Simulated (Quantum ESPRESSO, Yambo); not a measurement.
Two runs on CdF2 (Fm-3m).

```cif
data_structure
_symmetry_space_group_name_H-M 'P 1'
_symmetry_Int_Tables_number 1
_cell_length_a 3.8099
_cell_length_b 3.8099
_cell_length_c 3.8099
_cell_angle_alpha 60.000
_cell_angle_beta 60.000
_cell_angle_gamma 60.000
_cell_volume 39.10
loop_
_atom_site_label
_atom_site_type_symbol
_atom_site_fract_x
_atom_site_fract_y
_atom_site_fract_z
_atom_site_occupancy
Cd1 Cd 0.00000 0.00000 0.00000 1
F2 F 0.25000 0.25000 0.25000 1
F3 F 0.75000 0.75000 0.75000 1
```

The cell and positions come from the Crystallography Open Database and are kept as given unless a step says otherwise.

The first (Yambo, G0W0 on PBE, norm-conserving files, 4×4×4 mesh, 205 bands, screening to 231.3 eV, Godby-Needs plasmon pole) moved the gap on the mesh from 3.12 eV to 5.39 eV.

What gap does the second give (Yambo, G0W0 on PBE, norm-conserving files, 4×4×4 mesh, 478 bands, screening to 353.7 eV, Godby-Needs plasmon pole)?

5.54 eV, that is +0.15 eV from the first. More bands and a higher cutoff deepen the correlation part, unequally for the two edges.

In the G0W0 run levels were corrected at 2 k points alone, so a gap called «on the mesh» is the least over those, and an edge elsewhere would be missed.

The 4×4×4 mesh is coarse for this cell, which bears on the long-range parts of exchange and screening.

Measured cost of this study's runs, whether or not they are used above (PBE, CdF2, 3 atoms, cutoff 94 Ry), all on 4 MPI ranks of Intel Xeon 6975P-C (Granite Rapids), shared host:

| program | run | k-mesh | bands | wall time |
| --- | --- | --- | --- | --- |
| Quantum ESPRESSO's pw.x | SCF | 6×6×6 | – | 6.1 s |
| Quantum ESPRESSO's pw.x | states at fixed density | 4×4×4 | 478 | 50 s |

Each time is that of one step. Some steps read the files of earlier runs, which need not all be listed here.

[Paths, hosts, dates, memory and timing lines, banners, echoed tables and standing remarks are left out of the program output.]

[Logs are printed without paths, hosts, clocks, repeated set-up lines and the standing remarks that a program may print on its own settings, such as how far it seeks lower states.]

[Runs of the session that timed out or met a known fault of the program may be left out.]

[Hosts, paths, dates, database ids (printed as entryN), source tags and the programs' standing remarks are cut or masked in the printed files.]

[This study's Quantum ESPRESSO runs used version 7.5.]
